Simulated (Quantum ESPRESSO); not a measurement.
## RbFeF3: orders under volume

How does volume change the magnetic state of RbFeF3?

Calculated with Quantum ESPRESSO 7.5; PBEsol with U = 4.5 eV on Fe d (ortho-atomic projectors); plane waves with GBRV 1.5 PBEsol potentials, no spin-orbit coupling.

### Step 1. The starting structure

It takes space group Pm-3m (No. 221, cubic). Conventional cell: a = 4.221 Å, b = 4.221 Å, c = 4.221 Å, α = 90.00°, β = 90.00°, γ = 90.00°. Nearest to Rb lie 12 F at 2.98 Å. Fe has 6 F at 2.11 Å nearest. F has 2 Fe at 2.11 Å and 4 Rb at 2.98 Å nearest. Farther neighbours and most contacts between anions are not listed.

The cell comes from Materials Project 2023-11-01, a database of computed structures, and need not be the stable phase.

### Step 2. Volume 0.8, ferro +

All lengths scale alike; the factor is that of the volume. Atoms keep their fractional places. Seeded atoms are those given a starting moment.

Contents of pw.in:

```
&CONTROL
  calculation = 'scf'
  prefix = 'pwscf'
  outdir = './tmp'
  pseudo_dir = './pseudo'
  disk_io = 'nowf'
  tprnfor = .true.
  tstress = .true.
/
&SYSTEM
  ibrav = 0
  celldm(1) = 8
  nat = 5
  ntyp = 3
  ecutwfc = 40
  ecutrho = 280
  nbnd = 34
  occupations = 'smearing'
  smearing = 'fd'
  degauss = 0.00734986
  nspin = 2
  starting_magnetization(1) = 0
  starting_magnetization(2) = 0.25
  starting_magnetization(3) = 0
/
&ELECTRONS
  conv_thr = 1d-08
  electron_maxstep = 150
  mixing_beta = 0.3
/
ATOMIC_SPECIES
Rb     85.4678 rb_pbesol_v1.uspp.F.UPF
Fe     55.8450 fe_pbesol_v1.5.uspp.F.UPF
F      18.9984 f_pbesol_v1.4.uspp.F.UPF
CELL_PARAMETERS alat
   0.9255278939861    0.0000000000000    0.0000000000000
   0.0000000000000    0.9255278939861    0.0000000000000
   0.0000000000000    0.0000000000000    0.9255278939861
ATOMIC_POSITIONS crystal
Rb      0.0000000000    0.0000000000    0.0000000000
Fe      0.5000000000    0.5000000000    0.5000000000
F       0.0000000000    0.5000000000    0.5000000000
F       0.5000000000    0.0000000000    0.5000000000
F       0.5000000000    0.5000000000    0.0000000000
K_POINTS automatic
6 6 6 0 0 0
HUBBARD {ortho-atomic}
U Fe-3d 4.5000
```

Launch:

```console
$ OMP_NUM_THREADS=1 mpirun -n 4 pw.x -nk 4 -in pw.in > pw.out
```

What it wrote:

```text
Program PWSCF v.7.5 starts

     Message from routine setup:
     using ibrav=0 with symmetry is DISCOURAGED, use correct ibrav instead

     K-points division:     npool     =       4
     Subspace diagonalization in iterative solution of the eigenvalue problem:

     bravais-lattice index     =            0
     lattice parameter (alat)  =       8.0000  a.u.
     unit-cell volume          =     405.9182 (a.u.)^3
     number of atoms/cell      =            5
     number of atomic types    =            3
     number of electrons       =        46.00
     number of Kohn-Sham states=           34
     kinetic-energy cutoff     =      40.0000  Ry
     charge density cutoff     =     280.0000  Ry
     scf convergence threshold =      1.0E-08
     mixing beta               =       0.3000
     number of iterations used =            8  plain     mixing
     Exchange-correlation= SLA  PW   PSX  PSC
                           (   1   4  10   8   0   0   0)
     Hubbard projectors: ortho-atomic
     Hubbard parameters of DFT+U (Dudarev formulation) in eV:
     U(Fe-3d) =  4.5000

     Internal variables: lda_plus_u =T, lda_plus_u_kind = 0

     Internal variables: orbital_resolved =F, hub_pot_fix =F, apply_U = F

     celldm(1)=   8.000000  celldm(2)=   0.000000  celldm(3)=   0.000000
     celldm(4)=   0.000000  celldm(5)=   0.000000  celldm(6)=   0.000000

     crystal axes: (cart. coord. in units of alat)
               a(1) = (   0.925528   0.000000   0.000000 )
               a(2) = (   0.000000   0.925528   0.000000 )
               a(3) = (   0.000000   0.000000   0.925528 )

     reciprocal axes: (cart. coord. in units 2 pi/alat)
               b(1) = (  1.080464  0.000000  0.000000 )
               b(2) = (  0.000000  1.080464  0.000000 )
               b(3) = (  0.000000  0.000000  1.080464 )

     PseudoPot. # 1 for Rb read from file:
     rb_pbesol_v1.uspp.F.UPF
     Pseudo is Ultrasoft + core correction, Zval =  9.0

     PseudoPot. # 2 for Fe read from file:
     fe_pbesol_v1.5.uspp.F.UPF
     Pseudo is Ultrasoft + core correction, Zval = 16.0

     PseudoPot. # 3 for F  read from file:
     f_pbesol_v1.4.uspp.F.UPF
     Pseudo is Ultrasoft, Zval =  7.0

     atomic species   valence    mass     pseudopotential
     Rb                9.00    85.46780     Rb( 1.00)
     Fe               16.00    55.84500     Fe( 1.00)
     F                 7.00    18.99840     F ( 1.00)

     Starting magnetic structure
     atomic species   magnetization
     Rb              0.000
     Fe              0.250
     F               0.000

     48 Sym. Ops., with inversion, found

   Cartesian axes

     site n.     atom                  positions (alat units)
         1        Rb     tau(   1) = (   0.0000000   0.0000000   0.0000000  )
         2        Fe     tau(   2) = (   0.4627639   0.4627639   0.4627639  )
         3        F      tau(   3) = (   0.0000000   0.4627639   0.4627639  )
         4        F      tau(   4) = (   0.4627639   0.0000000   0.4627639  )
         5        F      tau(   5) = (   0.4627639   0.4627639   0.0000000  )

     number of k points=    20  Fermi-Dirac smearing, width (Ry)=  0.0073
                       cart. coord. in units 2pi/alat
        k(    1) = (   0.0000000   0.0000000   0.0000000), wk =   0.0046296
        k(    2) = (   0.0000000   0.0000000   0.1800774), wk =   0.0277778
        k(    3) = (   0.0000000   0.0000000   0.3601548), wk =   0.0277778
        k(    4) = (   0.0000000   0.0000000  -0.5402322), wk =   0.0138889
        k(    5) = (   0.0000000   0.1800774   0.1800774), wk =   0.0555556
        [... 15 further k-points ...]

     Dense  grid:    31967 G-vectors     FFT dimensions: (  40,  40,  40)

     Smooth grid:    13949 G-vectors     FFT dimensions: (  30,  30,  30)

     Check: negative core charge=   -0.000023
     Generating pointlists ...
     new r_m :   0.2700 (alat units)  2.1597 (a.u.) for type    1
     new r_m :   0.1909 (alat units)  1.5271 (a.u.) for type    2
     new r_m :   0.1909 (alat units)  1.5271 (a.u.) for type    3

     Initial potential from superposition of free atoms

     starting charge      44.4942, renormalised to      46.0000

     negative rho (up, down):  3.646E-02 3.647E-02

     STARTING HUBBARD OCCUPATIONS:

     =================== HUBBARD OCCUPATIONS ===================
     ------------------------ ATOM    2 ------------------------
     Tr[ns(  2)] (up, down, total) =   5.00000  0.00000  5.00000
     Atomic magnetic moment for atom   2 =   5.00000
     [... lines left out ...]
     Number of occupied Hubbard levels =    5.0000

     Atomic wfc used for Hubbard projectors are orthogonalized

     Starting wfcs are   35 randomized atomic wfcs

     Self-consistent Calculation

     iteration #  1     ecut=    40.00 Ry     beta= 0.30
     Davidson diagonalization with overlap
     ethr =  1.00E-02,  avg # of iterations =  3.9

     =================== HUBBARD OCCUPATIONS ===================
     ------------------------ ATOM    2 ------------------------
     Tr[ns(  2)] (up, down, total) =   4.95317  1.15513  6.10830
     Atomic magnetic moment for atom   2 =   3.79804
     [... lines left out ...]
     Number of occupied Hubbard levels =    6.1083

     Threshold (ethr) on eigenvalues was too large:
     Diagonalizing with lowered threshold

     Davidson diagonalization with overlap
     ethr =  2.25E-04,  avg # of iterations =  2.6

     negative rho (up, down):  3.583E-02 3.584E-02

     total energy              =    -449.02467002 Ry
     estimated scf accuracy    <       0.11007935 Ry

     total magnetization       =     4.01 Bohr mag/cell
     absolute magnetization    =     4.02 Bohr mag/cell

     iteration #  2     ecut=    40.00 Ry     beta= 0.30
     Davidson diagonalization with overlap
     ethr =  2.39E-04,  avg # of iterations =  2.8

     negative rho (up, down):  3.557E-02 3.558E-02

     total energy              =    -449.02992661 Ry
     estimated scf accuracy    <       0.03456111 Ry

     total magnetization       =     4.00 Bohr mag/cell
     absolute magnetization    =     4.01 Bohr mag/cell

     [... further iterations left out ...]

     iteration #  9     ecut=    40.00 Ry     beta= 0.30
     Davidson diagonalization with overlap
     ethr =  4.22E-10,  avg # of iterations =  2.0

     negative rho (up, down):  3.563E-02 3.563E-02

     total energy              =    -449.03365443 Ry
     estimated scf accuracy    <       0.00000001 Ry

     total magnetization       =     4.00 Bohr mag/cell
     absolute magnetization    =     4.04 Bohr mag/cell

     iteration # 10     ecut=    40.00 Ry     beta= 0.30
     Davidson diagonalization with overlap
     ethr =  3.18E-11,  avg # of iterations =  2.8

     negative rho (up, down):  3.563E-02 3.563E-02

     Magnetic moment per site  (integrated on atomic sphere of radius R)
     atom   1 (R=0.270)  charge=  7.0624  magn= -0.0032
     atom   2 (R=0.191)  charge= 13.1496  magn=  3.4121
     atom   3 (R=0.191)  charge=  6.4771  magn=  0.0850
     atom   4 (R=0.191)  charge=  6.4771  magn=  0.0850
     atom   5 (R=0.191)  charge=  6.4771  magn=  0.0850

     End of self-consistent calculation

     =================== HUBBARD OCCUPATIONS ===================
     ------------------------ ATOM    2 ------------------------
     Tr[ns(  2)] (up, down, total) =   4.95879  1.20718  6.16596
     Atomic magnetic moment for atom   2 =   3.75161
     [... lines left out ...]
     Number of occupied Hubbard levels =    6.1660

     [... lines left out ...]
     the Fermi energy is    11.8635 ev

!    total energy              =    -449.03365457 Ry
     estimated scf accuracy    <          4.5E-09 Ry
     smearing contrib. (-TS)   =      -0.00665733 Ry
     internal energy E=F+TS    =    -449.02699724 Ry

     The total energy is F=E-TS. E is the sum of the following terms:
     one-electron contribution =    -254.09217087 Ry
     hartree contribution      =     153.32145513 Ry
     xc contribution           =     -70.16313123 Ry
     ewald contribution        =    -278.23722696 Ry
     Hubbard energy            =       0.14407669 Ry

     total magnetization       =     4.00 Bohr mag/cell
     absolute magnetization    =     4.04 Bohr mag/cell

     convergence has been achieved in  10 iterations

     negative rho (up, down):  3.563E-02 3.563E-02

     Forces acting on atoms (cartesian axes, Ry/au):

     atom    1 type  1   force =     0.00000000    0.00000000    0.00000000
     atom    2 type  2   force =     0.00000000    0.00000000    0.00000000
     atom    3 type  3   force =     0.00000000    0.00000000    0.00000000
     atom    4 type  3   force =     0.00000000    0.00000000    0.00000000
     atom    5 type  3   force =     0.00000000    0.00000000    0.00000000

     Total force =     0.000000     Total SCF correction =     0.000000

     Computing stress (Cartesian axis) and pressure

     negative rho (up, down):  3.563E-02 3.563E-02
          total   stress  (Ry/bohr**3)                   (kbar)     P=      193.12
   0.00131280   0.00000000   0.00000000          193.12        0.00        0.00
   0.00000000   0.00131280   0.00000000            0.00      193.12        0.00
   0.00000000   0.00000000   0.00131280            0.00        0.00      193.12

=------------------------------------------------------------------------------=
   JOB DONE.
=------------------------------------------------------------------------------=
```

It took 13 s on 4 MPI ranks of Arm Neoverse V2, shared host; peak memory 0.41 GiB.

Spin moment in the atom's sphere by atom:

| atom | spin moment in the atom's sphere (μB) |
| --- | --- |
| Rb1 | 0.00 |
| Fe2 | 3.41 |
| F3 | 0.09 |
| F4 | 0.09 |
| F5 | 0.09 |

Numbers from this step:

```yaml
smearing_term_ts: 0.09058 eV
pressure: 19.31 GPa
magnetization: 4 μB
absolute_magnetization: 4.039 μB
final_state: ferromagnetic
```

### Step 3. Volume 0.8, antiferro q=(1/2,1/2,1/2) +-

The wavevector q is in fractions of the reciprocal vectors of the crystal's primitive cell, as the cells of these inputs are built from it; moments change sign between cells as cos(2π q·R).

Contents of pw.in:

```
&CONTROL
  calculation = 'scf'
  prefix = 'pwscf'
  outdir = './tmp'
  pseudo_dir = './pseudo'
  disk_io = 'nowf'
  tprnfor = .true.
  tstress = .true.
/
&SYSTEM
  ibrav = 0
  celldm(1) = 8
  nat = 10
  ntyp = 4
  ecutwfc = 40
  ecutrho = 280
  nbnd = 60
  occupations = 'smearing'
  smearing = 'fd'
  degauss = 0.00734986
  nspin = 2
  starting_magnetization(1) = 0
  starting_magnetization(2) = 0.25
  starting_magnetization(3) = -0.25
  starting_magnetization(4) = 0
/
&ELECTRONS
  conv_thr = 2d-08
  electron_maxstep = 150
  mixing_beta = 0.3
/
ATOMIC_SPECIES
Rb     85.4678 rb_pbesol_v1.uspp.F.UPF
Fe1    55.8450 fe_pbesol_v1.5.uspp.F.UPF
Fe2    55.8450 fe_pbesol_v1.5.uspp.F.UPF
F      18.9984 f_pbesol_v1.4.uspp.F.UPF
CELL_PARAMETERS alat
   1.8510557879699    0.0000000000000    0.0000000000000
   0.9255278939861    0.9255278939861    0.0000000000000
   0.9255278939861    0.0000000000000    0.9255278939861
ATOMIC_POSITIONS crystal
Rb      0.0000000000    0.0000000000    0.0000000000
Rb      0.5000000000    0.0000000000    0.0000000000
Fe1     0.7500000000    0.5000000000    0.5000000000
Fe2     0.2500000000    0.5000000000    0.5000000000
F       0.5000000000    0.5000000000    0.5000000000
F       0.0000000000    0.5000000000    0.5000000000
F       0.0000000000    0.0000000000    0.5000000000
F       0.5000000000    0.0000000000    0.5000000000
F       0.0000000000    0.5000000000    0.0000000000
F       0.5000000000    0.5000000000    0.0000000000
K_POINTS automatic
3 6 6 0 0 0
HUBBARD {ortho-atomic}
U Fe1-3d 4.5000
U Fe2-3d 4.5000
```

What it wrote:

```text
     [... lines left out ...]
Program PWSCF v.7.5 starts
     [... lines left out ...]
     number of atoms/cell      =           10
     [... lines left out ...]
     number of electrons       =        92.00
     number of Kohn-Sham states=           60
     kinetic-energy cutoff     =      40.0000  Ry
     charge density cutoff     =     280.0000  Ry
     scf convergence threshold =      2.0E-08
     [... lines left out ...]
     48 Sym. Ops., with inversion, found (24 have fractional translation)
     [... lines left out ...]
     number of k points=    10  Fermi-Dirac smearing, width (Ry)=  0.0073
     [... lines left out ...]
     iteration # 15     ecut=    40.00 Ry     beta= 0.30
     [... lines left out ...]
     Magnetic moment per site  (integrated on atomic sphere of radius R)
     atom   1 (R=0.270)  charge=  7.0627  magn=  0.0000
     atom   2 (R=0.270)  charge=  7.0627  magn=  0.0000
     atom   3 (R=0.191)  charge= 13.1591  magn=  3.3608
     atom   4 (R=0.191)  charge= 13.1591  magn= -3.3608
     atom   5 (R=0.191)  charge=  6.4774  magn= -0.0000
     atom   6 (R=0.191)  charge=  6.4774  magn= -0.0000
     atom   7 (R=0.191)  charge=  6.4774  magn= -0.0000
     atom   8 (R=0.191)  charge=  6.4774  magn= -0.0000
     atom   9 (R=0.191)  charge=  6.4774  magn= -0.0000
     atom  10 (R=0.191)  charge=  6.4774  magn= -0.0000
     [... lines left out ...]
     Tr[ns(  3)] (up, down, total) =   4.94868  1.22561  6.17429
     [... lines left out ...]
     Tr[ns(  4)] (up, down, total) =   1.22560  4.94868  6.17428
     [... lines left out ...]
     the Fermi energy is    11.9975 ev
!    total energy              =    -898.05228498 Ry
     estimated scf accuracy    <          5.6E-11 Ry
     smearing contrib. (-TS)   =      -0.02775370 Ry
     [... lines left out ...]
     total magnetization       =    -0.00 Bohr mag/cell
     absolute magnetization    =     7.59 Bohr mag/cell
     convergence has been achieved in  15 iterations
     [... lines left out ...]
     Total force =     0.000006     Total SCF correction =     0.000001
     [... lines left out ...]
          total   stress  (Ry/bohr**3)                   (kbar)     P=      200.55
     [... lines left out ...]
```

The job ended after 56 s (4 MPI ranks; peak memory 0.73 GiB).

Spin moment in the atom's sphere by atom:

| atom | spin moment in the atom's sphere (μB) |
| --- | --- |
| Rb1 | 0.00 |
| Rb2 | 0.00 |
| Fe3 | 3.36 |
| Fe4 | -3.36 |
| F5 | 0.00 |
| F6 | 0.00 |
| F7 | 0.00 |
| F8 | 0.00 |
| F9 | 0.00 |
| F10 | 0.00 |

This step gave:

```
smearing term TS       : 0.3776 eV
pressure               : 20.05 GPa
magnetization          : 0 μB
absolute magnetization : 7.588 μB
final state            : antiferromagnetic
```

### Step 4. Volume 0.8, no spin polarisation

Contents of pw.in:

```
&CONTROL
  calculation = 'scf'
  prefix = 'pwscf'
  outdir = './tmp'
  pseudo_dir = './pseudo'
  disk_io = 'nowf'
  tprnfor = .true.
  tstress = .true.
/
&SYSTEM
  ibrav = 0
  celldm(1) = 8
  nat = 5
  ntyp = 3
  ecutwfc = 40
  ecutrho = 280
  nbnd = 32
  occupations = 'smearing'
  smearing = 'fd'
  degauss = 0.00734986
/
&ELECTRONS
  conv_thr = 1d-08
  electron_maxstep = 150
  mixing_beta = 0.3
/
ATOMIC_SPECIES
Rb     85.4678 rb_pbesol_v1.uspp.F.UPF
Fe     55.8450 fe_pbesol_v1.5.uspp.F.UPF
F      18.9984 f_pbesol_v1.4.uspp.F.UPF
CELL_PARAMETERS alat
   0.9255278939861    0.0000000000000    0.0000000000000
   0.0000000000000    0.9255278939861    0.0000000000000
   0.0000000000000    0.0000000000000    0.9255278939861
ATOMIC_POSITIONS crystal
Rb      0.0000000000    0.0000000000    0.0000000000
Fe      0.5000000000    0.5000000000    0.5000000000
F       0.0000000000    0.5000000000    0.5000000000
F       0.5000000000    0.0000000000    0.5000000000
F       0.5000000000    0.5000000000    0.0000000000
K_POINTS automatic
6 6 6 0 0 0
HUBBARD {ortho-atomic}
U Fe-3d 4.5000
```

What it wrote:

```text
     [... lines left out ...]
Program PWSCF v.7.5 starts
     [... lines left out ...]
     number of atoms/cell      =            5
     [... lines left out ...]
     number of electrons       =        46.00
     number of Kohn-Sham states=           32
     kinetic-energy cutoff     =      40.0000  Ry
     charge density cutoff     =     280.0000  Ry
     scf convergence threshold =      1.0E-08
     [... lines left out ...]
     48 Sym. Ops., with inversion, found
     [... lines left out ...]
     number of k points=    20  Fermi-Dirac smearing, width (Ry)=  0.0073
     [... lines left out ...]
     iteration # 10     ecut=    40.00 Ry     beta= 0.30
     [... lines left out ...]
     Tr[ns(  2)] =   6.33346
     [... lines left out ...]
     the Fermi energy is     9.8745 ev
!    total energy              =    -448.99653743 Ry
     estimated scf accuracy    <          2.7E-09 Ry
     smearing contrib. (-TS)   =      -0.00000001 Ry
     [... lines left out ...]
     convergence has been achieved in  10 iterations
     [... lines left out ...]
     Total force =     0.000000     Total SCF correction =     0.000000
     [... lines left out ...]
          total   stress  (Ry/bohr**3)                   (kbar)     P=       73.47
     [... lines left out ...]
```

Wall time 7 s (4 MPI ranks); peak memory 0.36 GiB; 28 s of CPU time.

Read from the output:

| Property | Result |
| --- | --- |
| smearing term TS | 1.46e-7 eV |
| pressure | 7.347 GPa |
| final state | non-magnetic (no spin polarisation) |

(Part 1 of 2 ends here.)

[Logs and program files are shortened in this print: banners, set-up blocks, solver, clock and traceback lines can be left out without a mark of their own.]

[Logs are printed without paths, hosts, clocks, repeated set-up lines and the standing remarks that a program may print on its own settings, such as how far it seeks lower states.]

[Hosts, paths, dates, database ids (printed as entryN), source tags and the programs' standing remarks are cut or masked in the printed files.]

[Where a cell is said to come from a database of computed structures, the database is the Materials Project.]
